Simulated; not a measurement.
## BP (F-43m): Se_P, q = 0

Aim: the structure, spin and electronic states of Se_P in BP (F-43m) with charge 0. The model is a cell of 54 host atoms with 1 P taken out and 1 Se put in.

Main program and level: unnamed code; plane-wave PAW DFT, r2SCAN; relaxation and single points of a defect supercell.

### Step 1. Set-up

The cell holds 54 atoms: 27 B, 26 P and 1 Se. Its edges and angles: a = 9.623 Å, b = 9.623 Å, c = 9.623 Å, α = 60.0°, β = 60.0°, γ = 60.0°. It derives from BP (space group F-43m). Nearest the centre at fractional (0.250, 0.583, 0.583): Se10 at 0.00 Å, B35 at 1.96 Å, B29 at 1.96 Å, B17 at 1.96 Å, B33 at 1.96 Å, P28 at 3.21 Å, P14 at 3.21 Å, P6 at 3.21 Å.

Coordinates:

```xyz
54
Lattice="0.0000 6.8046 6.8046 6.8046 0.0000 6.8046 6.8046 6.8046 0.0000" Properties=species:S:1:pos:R:3 pbc="T T T"
B     0.0000    0.0000    0.0000
P     3.4023    3.4023    3.4023
B     2.2682    2.2682    0.0000
P     5.6705    5.6705    3.4023
B     4.5364    4.5364    0.0000
P     7.9386    7.9386    3.4023
B     2.2682    0.0000    2.2682
P     5.6705    3.4023    5.6705
B     4.5364    2.2682    2.2682
Se    7.9386    5.6705    5.6705
B     6.8046    4.5364    2.2682
P    10.2068    7.9386    5.6705
B     4.5364    0.0000    4.5364
P     7.9386    3.4023    7.9386
B     6.8046    2.2682    4.5364
P    10.2068    5.6705    7.9386
B     9.0727    4.5364    4.5364
P    12.4750    7.9386    7.9386
B     0.0000    2.2682    2.2682
P     3.4023    5.6705    5.6705
B     2.2682    4.5364    2.2682
P     5.6705    7.9386    5.6705
B     4.5364    6.8046    2.2682
P     7.9386   10.2068    5.6705
B     2.2682    2.2682    4.5364
P     5.6705    5.6705    7.9386
B     4.5364    4.5364    4.5364
P     7.9386    7.9386    7.9386
B     6.8046    6.8046    4.5364
P    10.2068   10.2068    7.9386
B     4.5364    2.2682    6.8046
P     7.9386    5.6705   10.2068
B     6.8046    4.5364    6.8046
P    10.2068    7.9386   10.2068
B     9.0727    6.8046    6.8046
P    12.4750   10.2068   10.2068
B     0.0000    4.5364    4.5364
P     3.4023    7.9386    7.9386
B     2.2682    6.8046    4.5364
P     5.6705   10.2068    7.9386
B     4.5364    9.0727    4.5364
P     7.9386   12.4750    7.9386
B     2.2682    4.5364    6.8046
P     5.6705    7.9386   10.2068
B     4.5364    6.8046    6.8046
P     7.9386   10.2068   10.2068
B     6.8046    9.0727    6.8046
P    10.2068   12.4750   10.2068
B     4.5364    4.5364    9.0727
P     7.9386    7.9386   12.4750
B     6.8046    6.8046    9.0727
P    10.2068   10.2068   12.4750
B     9.0727    9.0727    9.0727
P    12.4750   12.4750   12.4750
```

The host's dielectric constants go in as inputs: 9.31 for the electrons alone, 9.42 with the ions, computed on the host (DFPT, PBEsol, on the r2SCAN cell), and a cell off the functional's own equilibrium shifts the ionic part.

The cell's shortest repeat is 9.6 Å.

The total moment is held at 1 μB.

### Step 2. Relaxing the atoms, r2SCAN

Each atom starts 0.05 Å or so off its site in a random direction: a symmetric start keeps its symmetry, and would miss off-centre moves and Jahn–Teller distortions. Forces are taken on a 2×2×2 shifted mesh. The electron count is odd, so at least one spin is unpaired; this run locks the moment at 1 μB.

Contents of q0_M1.relax/input.yaml:

```yaml
crystal:
  lattice:
    - [0.0, 2.26818541, 2.26818541]
    - [2.26818541, 0.0, 2.26818541]
    - [2.26818541, 2.26818541, 0.0]
  atoms:
    - { symbol: B, position: [0.0, 0.0, 0.0] }
    - { symbol: P, position: [0.75, 0.75, 0.75] }
  supercell: [3, 3, 3]
  defects: [{ substitution: { at: 9, symbol: Se } }]
basis:
  ecutwfc: 500
  xc_grid: 2
hamiltonian:
  xc: r2scan
  pseudopotentials: { kind: paw, paw: { folder: soft_1 } }
kpoints:
  mp_grid: { grid: [2, 2, 2], shift: [0.5, 0.5, 0.5] }
magnetization:
  spin_polarized: true
  initial_magnetization: 1
  spin_locking: { lock_magnetization: hard }
scf:
  occupations: { method: fixed }
  max_iter: 60
output:
  forces: true
  charged_corrections: { epsilon: 9.31, static_epsilon: 9.42 }
relax:
  f_tol: 0.02
  max_steps: 80
  random_displacement: { amplitude: 0.05, seed: 2105 }
checkpoint:
  write: "../q0_M1.relax.run"
  compress: false
  write_wavefunctions: true
  write_every: 100000
```

The run is started by

```bash
> dft run input.yaml --threads 4 --pin off --max-ram 7536MiB --backend cpu --events-out ev --progress --plain --runs-dir out
```

Numbers of over 12 decimals in the logs are rounded to 6 here.

The log of the run:

```text
[... repeated set-up lines and file paths are left out, and long positions are rounded to six places ...]
Warning: This run holds its total moment fixed (magnetization.spin_locking.lock_magnetization: hard) and mixes its density by anderson or broyden (scf.mixing.algorithm, typed or taken by auto). [...]
Engine: dft, aarch64-unknown-linux-gnu
Pseudopotentials: kind: paw
Pseudopotential: B, paw, valence charge 3, recommended cutoff 500 eV (meta_gga), soft_1/B.paw
Pseudopotential: P, paw, valence charge 5, recommended cutoff 500 eV (meta_gga), soft_1/P.paw
Pseudopotential: Se, paw, valence charge 16, recommended cutoff 500 eV (meta_gga), soft_1/Se.paw
Functional definition: r2SCAN
  parameter k0 = 0.174
  parameter k1 = 0.065
  parameter a1 = 4.9479
  exchange = r2scan_x(k0 = k0, k1 = k1, a1 = a1)
  correlation = r2scan_c
Crystal: 54 atoms, lattice volume = 630.129 Å³
Basis set: ecut = 500 eV, 16049 PW (Γ), exchange–correlation on 144×144×144 points (8 copies of the dense FFT grid, shifted against one another)
Bands: 168, of which v1, the nominal top of the filled ones, is band 114 counted from 1 (113 counted from 0)
Symmetry: 1 space group operations
k-points: 4 of 8 (time reversal used)
Non-local potential: B, projectors of the file, l = 0: 2, l = 1: 2, l = 2: 1
Non-local potential: P, projectors of the file, l = 0: 2, l = 1: 2, l = 2: 1
Non-local potential: Se, projectors of the file, l = 0: 2, l = 1: 2, l = 2: 3, l = 3: 1
PAW form: soft (Blöchl's): semilocal exchange-correlation on the pseudo side does not see the compensation charge
PAW frozen core: B, regenerated for the run's functional (the file was generated under x = pbe(κ = 0.804, μ = 0.219515), c = pbe(β = 0.066725))
PAW frozen core: P, regenerated for the run's functional (the file was generated under x = pbe(κ = 0.804, μ = 0.219515), c = pbe(β = 0.066725))
PAW frozen core: Se, regenerated for the run's functional (the file was generated under x = pbe(κ = 0.804, μ = 0.219515), c = pbe(β = 0.066725))
PAW one-centre angular grid: B, 302 points (default); XC on 223 of its mesh's 2233 points in the sphere
PAW one-centre angular grid: P, 302 points (default); XC on 160 Gauss nodes
PAW one-centre angular grid: Se, 590 points (default); XC on 160 Gauss nodes
Initial density: superposition of atomic densities (chi_scale 0.1, normalization cell, long waves kept (reshape's long-wave potential 0.22 eV rms))
Starting moments: Σ|m| = 1 μB on 54 of 54 sites
Initial wavefunctions: pseudopotential atomic-orbital guess
Functional: x = r2scan, c = r2scan; τ floored in thin density (d = 2e-4 eV/Å³)
SCF iter   1: F=—  HF=-29478.487493 eV  |F-HF|=—  |Δ(HF+E_count)|=         —  Δρ=4.37e-2 (↑4.32e-2 ↓4.37e-2)  dr2=6.01e1  dr2_τ=1.44e0  dr2_m=2.47e-3  M=1.000 μB ∫|m|=1.000 μB  β_m=1.20  ethr=3.10e-3  ⟨swp⟩=5.8  Hψ=4736  notcnv=0  defer=398
preconditioner: auto → Resta (q_TF=auto, 2.301 Å⁻¹)  ε∞=4.4  [insulator: Δε(μ)=0.048 eV  Ē_g=11.736 eV  n_scr=136 (ndim 8)  ℏωp=21.8 eV  f_vac=0.000  ε∞_Penn≈4.4]
spin=Collinear: Resta preconditioning applied to the charge; magnetization (m = ρ↑ − ρ↓) channel mixes plain (no charge-response kernel on spin).
SCF iter   2: F=—  HF=-29470.018690 eV  |F-HF|=—  |Δ(HF+E_count)|=    8.47e0  Δρ=3.00e-2 (↑2.99e-2 ↓3.00e-2)  dr2=2.65e1  dr2_τ=4.71e-2  dr2_m=1.59e-4  M=1.000 μB ∫|m|=1.006 μB  β_m=1.20  ethr=3.10e-3  ⟨swp⟩=3.0  Hψ=2362  notcnv=0  defer=405  κ⁻¹=1.0e0(r=1)
SCF iter   3: F=—  HF=-29465.439037 eV  |F-HF|=—  |Δ(HF+E_count)|=    4.58e0  Δρ=1.05e-2 (↑1.05e-2 ↓1.04e-2)  dr2=2.61e0  dr2_τ=9.69e-3  dr2_m=4.37e-4  M=1.000 μB ∫|m|=1.021 μB  β_m=1.20  ethr=3.10e-3  ⟨swp⟩=5.5  Hψ=2051  notcnv=0  defer=406  κ⁻¹=5.3e-2(r=2)
SCF iter   4: F=—  HF=-29465.320325 eV  |F-HF|=—  |Δ(HF+E_count)|=   1.19e-1  Δρ=5.55e-3 (↑5.54e-3 ↓5.55e-3)  dr2=8.34e-1  dr2_τ=2.22e-3  dr2_m=3.30e-5  M=1.000 μB ∫|m|=1.019 μB  β_m=1.20  ethr=1.15e-3  ⟨swp⟩=2.8  Hψ=1796  notcnv=0  defer=412  κ⁻¹=5.0e-3(r=3)
SCF iter   5: F=—  HF=-29465.305560 eV  |F-HF|=—  |Δ(HF+E_count)|=   1.48e-2  Δρ=1.38e-3 (↑1.38e-3 ↓1.35e-3)  dr2=8.40e-2  dr2_τ=7.14e-4  dr2_m=2.87e-4  M=1.000 μB ∫|m|=1.020 μB  β_m=1.20  ethr=3.67e-4  ⟨swp⟩=3.2  Hψ=1925  notcnv=0  defer=418  κ⁻¹=3.5e-4(r=4)
SCF iter   6: F=—  HF=-29465.284271 eV  |F-HF|=—  |Δ(HF+E_count)|=   2.13e-2  Δρ=8.02e-4 (↑8.02e-4 ↓7.95e-4)  dr2=1.32e-2  dr2_τ=2.09e-4  dr2_m=1.29e-5  M=1.000 μB ∫|m|=1.019 μB  β_m=1.20  ethr=3.70e-5  ⟨swp⟩=3.5  Hψ=1914  notcnv=0  defer=420  κ⁻¹=6.7e-5(r=5)
SCF iter   7: F=—  HF=-29465.286371 eV  |F-HF|=—  |Δ(HF+E_count)|=   2.10e-3  Δρ=2.79e-4 (↑2.58e-4 ↓2.79e-4)  dr2=1.66e-3  dr2_τ=1.96e-5  dr2_m=2.32e-5  M=1.000 μB ∫|m|=1.018 μB  β_m=1.20  ethr=5.81e-6  ⟨swp⟩=3.2  Hψ=1913  notcnv=0  defer=420  κ⁻¹=1.3e-5(r=6)
SCF iter   8: F=—  HF=-29465.286322 eV  |F-HF|=—  |Δ(HF+E_count)|=   4.90e-5  Δρ=1.83e-4 (↑1.83e-4 ↓1.72e-4)  dr2=7.42e-4  dr2_τ=5.18e-6  dr2_m=4.43e-6  M=1.000 μB ∫|m|=1.018 μB  β_m=1.20  ethr=7.33e-7  ⟨swp⟩=2.0  Hψ=2268  notcnv=0  defer=420  κ⁻¹=7.7e-6(r=7)
SCF iter   9: F=—  HF=-29465.286306 eV  |F-HF|=—  |Δ(HF+E_count)|=   1.67e-5  Δρ=6.12e-5 (↑5.96e-5 ↓6.12e-5)  dr2=4.88e-5  dr2_τ=3.53e-7  dr2_m=1.02e-6  M=1.000 μB ∫|m|=1.019 μB  β_m=1.20  ethr=3.27e-7  ⟨swp⟩=2.1  Hψ=1895  notcnv=0  defer=420  κ⁻¹=9.5e-7(r=8)
SCF iter  10: F=—  HF=-29465.286336 eV  |F-HF|=—  |Δ(HF+E_count)|=   3.08e-5  Δρ=2.71e-5 (↑2.68e-5 ↓2.71e-5)  dr2=2.31e-5  dr2_τ=1.12e-7  dr2_m=1.09e-7  M=1.000 μB ∫|m|=1.018 μB  β_m=1.20  ethr=4.41e-9  ⟨swp⟩=5.1  Hψ=3758  notcnv=0  κ⁻¹=5.1e-7(r=8)
SCF iter  11: F=—  HF=-29465.286335 eV  |F-HF|=—  |Δ(HF+E_count)|=   1.77e-6  Δρ=6.58e-6 (↑6.58e-6 ↓6.49e-6)  dr2=9.70e-7  dr2_τ=1.87e-8  dr2_m=6.94e-8  M=1.000 μB ∫|m|=1.018 μB  β_m=1.20  ethr=4.41e-9  ⟨swp⟩=2.5  Hψ=4126  notcnv=0  κ⁻¹=6.6e-7(r=8)
SCF iter  12: F=-29465.286334 eV  HF=-29465.286334 eV  |F-HF|=2.78e-7  |Δ(HF+E_count)|=   1.78e-7  Δρ=3.47e-6 (↑3.10e-6 ↓3.47e-6)  dr2=1.65e-7  dr2_τ=5.57e-9  dr2_m=5.96e-9  M=1.000 μB ∫|m|=1.018 μB  ethr=4.27e-10  ⟨swp⟩=3.5  Hψ=3045  notcnv=0
SCF 1 converged in 12 iterations: F = -29465.286334 eV  dr2 = 1.65e-7
  greatest PAW one-centre occupation: 1.000 electrons in one spin orbital (limit 2), on the Se atom at site 9 (counted from 0), in its partial waves of l = 2
relax step   1: F+E_penalty+E_count = -29465.28633418 eV  Δ(F+E_penalty+E_count) = +0.000e0 eV  max|allowed force component| = 2.095e0 eV/Å  Δτ_max = 0.0000 Å  (12 SCF iters, dr2 threshold 1.00e-5 eV, accepted)
[... the SCF cycles and remarks between the steps are left out from here to the last step ...]
relax step   2: F+E_penalty+E_count = -29466.57533210 eV  Δ(F+E_penalty+E_count) = -1.289e0 eV  max|allowed force component| = 9.784e-1 eV/Å  Δτ_max = 0.1013 Å  (8 SCF iters, dr2 threshold 1.00e-4 eV, accepted)
relax step   3: F+E_penalty+E_count = -29466.92255433 eV  Δ(F+E_penalty+E_count) = -3.472e-1 eV  max|allowed force component| = 8.606e-2 eV/Å  Δτ_max = 0.0570 Å  (6 SCF iters, dr2 threshold 5.98e-5 eV, accepted)
relax step   4: F+E_penalty+E_count = -29466.92104704 eV  Δ(F+E_penalty+E_count) = +1.507e-3 eV  max|allowed force component| = 1.187e-1 eV/Å  Δτ_max = 0.0153 Å  (8 SCF iters, dr2 threshold 4.63e-7 eV, rejected (line search))
SCF iter   1: F=—  HF=-29466.924280 eV  |F-HF|=—  |Δ(HF+E_count)|=         —  Δρ=2.75e-4 (↑2.75e-4 ↓2.73e-4)  dr2=2.26e-3  dr2_τ=1.77e-4  dr2_m=4.92e-6  M=1.000 μB ∫|m|=1.019 μB  β_m=1.20  ethr=9.62e-6  ⟨swp⟩=5.9  Hψ=2677  notcnv=0  defer=419
SCF iter   2: F=—  HF=-29466.924333 eV  |F-HF|=—  |Δ(HF+E_count)|=   5.26e-5  Δρ=1.92e-4 (↑1.91e-4 ↓1.92e-4)  dr2=9.85e-4  dr2_τ=1.33e-6  dr2_m=2.65e-7  M=1.000 μB ∫|m|=1.019 μB  β_m=1.20  ethr=9.97e-7  ⟨swp⟩=2.2  Hψ=1768  notcnv=0  defer=419  κ⁻¹=1.0e0(r=1)
SCF iter   3: F=—  HF=-29466.924129 eV  |F-HF|=—  |Δ(HF+E_count)|=   2.04e-4  Δρ=7.80e-5 (↑7.74e-5 ↓7.80e-5)  dr2=1.19e-4  dr2_τ=2.30e-7  dr2_m=1.69e-7  M=1.000 μB ∫|m|=1.019 μB  β_m=1.20  ethr=4.34e-7  ⟨swp⟩=2.0  Hψ=1883  notcnv=0  defer=419  κ⁻¹=1.2e-1(r=2)
SCF iter   4: F=—  HF=-29466.924116 eV  |F-HF|=—  |Δ(HF+E_count)|=   1.30e-5  Δρ=3.55e-5 (↑3.55e-5 ↓3.51e-5)  dr2=2.25e-5  dr2_τ=3.59e-8  dr2_m=3.52e-8  M=1.000 μB ∫|m|=1.019 μB  β_m=1.20  ethr=5.24e-8  ⟨swp⟩=2.0  Hψ=1876  notcnv=0  defer=411  κ⁻¹=6.4e-3(r=3)
SCF iter   5: F=—  HF=-29466.923927 eV  |F-HF|=—  |Δ(HF+E_count)|=   1.88e-4  Δρ=1.37e-5 (↑1.12e-5 ↓1.37e-5)  dr2=1.97e-6  dr2_τ=4.47e-9  dr2_m=4.89e-8  M=1.000 μB ∫|m|=1.019 μB  β_m=1.20  ethr=9.89e-9  ⟨swp⟩=2.0  Hψ=1873  notcnv=0  defer=410  κ⁻¹=6.7e-4(r=4)
SCF iter   6: F=—  HF=-29466.923928 eV  |F-HF|=—  |Δ(HF+E_count)|=   5.03e-7  Δρ=7.37e-6 (↑7.37e-6 ↓6.29e-6)  dr2=6.86e-7  dr2_τ=1.49e-9  dr2_m=6.89e-9  M=1.000 μB ∫|m|=1.019 μB  β_m=1.20  ethr=8.69e-10  ⟨swp⟩=2.0  Hψ=1835  notcnv=0  defer=410  κ⁻¹=3.4e-4(r=5)
SCF iter   7: F=—  HF=-29466.923928 eV  |F-HF|=—  |Δ(HF+E_count)|=   6.94e-8  Δρ=1.70e-6 (↑1.70e-6 ↓1.65e-6)  dr2=5.62e-8  dr2_τ=2.57e-10  dr2_m=3.15e-9  M=1.000 μB ∫|m|=1.019 μB  β_m=1.20  ethr=4.41e-11  ⟨swp⟩=3.0  Hψ=4516  notcnv=0  κ⁻¹=2.8e-5(r=6)
SCF iter   8: F=-29466.923928 eV  HF=-29466.923928 eV  |F-HF|=1.16e-8  |Δ(HF+E_count)|=   3.68e-8  Δρ=1.01e-6 (↑9.15e-7 ↓1.01e-6)  dr2=1.65e-8  dr2_τ=8.57e-11  dr2_m=2.14e-10  M=1.000 μB ∫|m|=1.019 μB  ethr=2.48e-11  ⟨swp⟩=4.0  Hψ=3577  notcnv=0
SCF 5 converged in 8 iterations: F = -29466.923928 eV  dr2 = 1.65e-8
relax step   5: F+E_penalty+E_count = -29466.92392799 eV  Δ(F+E_penalty+E_count) = -1.374e-3 eV  max|allowed force component| = 1.616e-2 eV/Å  Δτ_max = 0.0059 Å  (8 SCF iters, accepted)
NSCF: frozen V_eff on 4 k-points
the band table was solved once a step of the walk had ended and its energy, with any forces and stress, was formed, with the checks that follow a solve (7947 applications of the Hamiltonian). They found nothing against the state; [...]
iter 1 solved again at ethr=7.27e-12 eV; its pass at ethr=3.10e-3 eV (dr2=1.65e-8 eV) is discarded
SCF iter   1: F=—  HF=-29466.923928 eV  |F-HF|=—  |Δ(HF+E_count)|=         —  Δρ=1.01e-6 (↑9.15e-7 ↓1.01e-6)  dr2=1.65e-8  dr2_τ=8.57e-11  dr2_m=2.16e-10  M=1.000 μB ∫|m|=1.019 μB  β_m=1.20  ethr=7.27e-12  ⟨swp⟩=1.0  Hψ=3760  notcnv=0
SCF iter   2: F=-29466.923928 eV  HF=-29466.923928 eV  |F-HF|=7.27e-9  |Δ(HF+E_count)|=   6.62e-9  Δρ=7.52e-7 (↑7.52e-7 ↓7.39e-7)  dr2=9.78e-9  dr2_τ=4.03e-11  dr2_m=1.58e-11  M=1.000 μB ∫|m|=1.019 μB  ethr=7.27e-12  ⟨swp⟩=3.0  Hψ=3188  notcnv=0
SCF 6 converged in 2 iterations: F = -29466.923928 eV  dr2 = 9.78e-9
NSCF: frozen V_eff on 4 k-points
the band table was solved once a step of the walk had ended and its energy, with any forces and stress, was formed, with the checks that follow a solve (4968 applications of the Hamiltonian). They found nothing against the state; [...]
SCF converged after 2 iterations
Stability not checked: this state was not tested for a lower state beside it, because the mixer in use, unlike msr1, does not test its closes by its own steps (another_mixer; see scf.mixing.algorithm and scf.lower_state_search)
Magnetization: 1.0000 μB (114.0000 up, 113.0000 down)
Absolute magnetization: 1.0197 μB (∫|ρ↑−ρ↓|, with the PAW one-centre terms)
Spin contamination: 0.0005 ħ² per cell (⟨S²⟩ above its minimum at these occupations)
Per-site moments (μB) at R_I (Å): [(0.00418848, 0.808811), (0.00413374, 0.809661), (0.00571497, 0.809027), [... 51 left out ...]
Free energy (F): -29466.923928 eV
Harris-Foulkes:  -29466.923928 eV  (|F-HF|=7.27e-9)
Internal energy: -29466.923928 eV  (E = F + TS)
E sigma→0 (E₀):  -29466.923928 eV
Fermi energy:    10.986964 (↑ 10.986964, ↓ 9.097865) eV
--- Per-component energies (eV) ---
  E_band       = 127.469011
  E_kinetic    = 3305.330983
  E_local      = -4910.274478  (includes V_loc(G=0)·N_el)
  E_nonlocal   = 665.153806
  E_hartree    = 2189.004556
  E_xc         = -2755.366861
  E_vxc        = -2977.632276  (∫ρ·V_xc dr)
  E_paw        = -19007.803870  (= ΣΔE_a)
  E_vpaw       = -468.653224  (= ΣTr[D̂ρ^β])
  E_aug_tail   = 0.000006  (compensation charges beyond the density's cutoff)
  E_vtau       = 135.535347  (kinetic-family band-sum trace: ∫τ·v_τ [+ j·A + Jᵃ·Aᵃ] dr)
  E_ewald      = -8948.343471
  E_core_change = -4.624598  (= ΣΔE_core)
  E_smearing   = -0.000000  (= −TS)
  E_closure    = 0.000000  (closes the sum)
  Σ components = -29466.923928   (vs F -29466.923928, Δ=0.00e0)
--- Forces (eV/Å), atoms counted from 1 ---
  atom   1  B     -0.00102566    -0.00063051     0.00034240
  atom   2  P     -0.00176824    -0.00148338     0.00246782
  [... 5 atoms left out ...]
  atom   8  P     -0.00280259     0.00361805     0.00140528
  [... 1 atom left out ...]
  atom  10  Se     0.00197982     0.00801579    -0.01617835
  [... 3 atoms left out ...]
  atom  14  P      0.00034298    -0.00310350     0.00629300
  [... 1 atom left out ...]
  atom  16  P      0.00131726     0.00026177     0.00123332
  atom  17  B     -0.00185949    -0.00160287    -0.00253089
  [... 4 atoms left out ...]
  atom  22  P      0.00216152     0.00064814    -0.00238790
  [... 3 atoms left out ...]
  atom  26  P     -0.00477481     0.00067364     0.00112337
  [... 2 atoms left out ...]
  atom  29  B     -0.00020455    -0.00121233    -0.00398148
  [... 3 atoms left out ...]
  atom  33  B     -0.00397226    -0.00619947     0.00009097
  [... 1 atom left out ...]
  atom  35  B      0.00119351     0.00193560     0.00344522
  [... 19 atoms left out ...]
  max |Σ_I F_I| component: 5.42e-3 eV/Å
--- Band table (eV; the first three rows and the last of 8) ---
  k-point 0 ↑: bands = ["-40.9864", "-40.9861", "-40.9860", "-40.9747", [... 160 left out ...] "15.7051", "15.8545", "15.8546", "16.8535"]
  k-point 1 ↑: bands = ["-40.9864", "-40.9861", "-40.9860", "-40.9747", [... 160 left out ...] "15.7875", "15.7943", "15.9031", "15.9676"]
  [... further k-points left out ...]
--- Relaxed structure (5 steps of the walk, 4 accepted, 0 SCFs on fresh bases) ---
  F+E_penalty+E_count = -29466.92392799 eV   max|allowed force component| = 1.616e-2 eV/Å
  atoms:
    - { symbol: B, position: [-0.000714, 0.000304, 0.001308] }
    - { symbol: P, position: [0.249385, 0.250108, 0.251114] }
    [... 5 atoms left out ...]
    - { symbol: P, position: [0.248895, 0.582974, 0.249780] }
    [... 1 atom left out ...]
    - { symbol: Se, position: [0.249293, 0.583373, 0.584194] }
    [... 3 atoms left out ...]
    - { symbol: P, position: [0.248945, 0.919057, 0.249773] }
    [... 1 atom left out ...]
    - { symbol: P, position: [0.248732, 0.919117, 0.583748] }
    - { symbol: B, position: [-0.014883, 0.672054, 0.673005] }
    [... 4 atoms left out ...]
    - { symbol: P, position: [0.585077, 0.248772, 0.583948] }
    [... 3 atoms left out ...]
    - { symbol: P, position: [0.585035, 0.583001, 0.249770] }
    [... 2 atoms left out ...]
    - { symbol: B, position: [0.338021, 0.319162, 0.672998] }
    [... 3 atoms left out ...]
    - { symbol: B, position: [0.338002, 0.672028, 0.320172] }
    [... 1 atom left out ...]
    - { symbol: B, position: [0.337144, 0.671190, 0.672173] }
    [... 19 atoms left out ...]
```

It took 5.2 min on 4 threads of Arm Neoverse V2, shared host; peak memory 3.7 GiB; 20 min of CPU time.

The steps of the relaxation:

```
step  energy less that of the first step (eV)  largest force component (eV/Å)
   1                                   0.0000                          2.0946
   2                                  -1.2890                          0.9784
   3                                  -1.6362                          0.0861
   4                                  -1.6347                          0.1187
   5                                  -1.6376                          0.0162
```

Relaxation step 4 was tried and not accepted.

The atoms that moved most (Å, from the sites as typed, ahead of the random displacement, the mean shift of all atoms taken out):

```
atom      dx      dy      dz  length
 B17   0.071  -0.062  -0.062   0.113
 B29  -0.062   0.071  -0.062   0.113
 B33  -0.062  -0.062   0.071   0.113
 B35   0.059   0.059   0.059   0.103
  P4  -0.013  -0.007  -0.013   0.020
 P46  -0.007  -0.013  -0.013   0.020
  P8  -0.013  -0.013  -0.007   0.020
  P6   0.006   0.012  -0.013   0.019
```

The largest force component ends at 0.0162 eV/Å, within the tolerance of 0.02 eV/Å. The energy fell by 1.64 eV, counted from the randomly displaced start.

Neighbours of Se10 at the end:

```
atom  distance (Å)
 B35         2.072
 B33         2.075
 B17         2.076
 B29         2.076
  P8         3.222
 P46         3.223
  P4         3.223
 P14         3.224
 P26         3.225
 P52         3.225
 P22         3.226
 P16         3.226
 P48         3.226
 P28         3.226
  P6         3.226
 P12         3.227
```

(Continued in part 2 of 2.)

[Logs are printed without paths, hosts, clocks, repeated set-up lines and the standing remarks that a program may print on its own settings, such as how far it seeks lower states.]

[Hosts, paths, dates, database ids (printed as entryN), source tags and the programs' standing remarks are cut or masked in the printed files.]

[A defect's name tells the site on which it was built; relaxed atoms can leave that site.]

[For some hosts the program warned that the k-mesh of the response run may be too coarse for force constants and the static dielectric constant; such warnings are not shown here.]
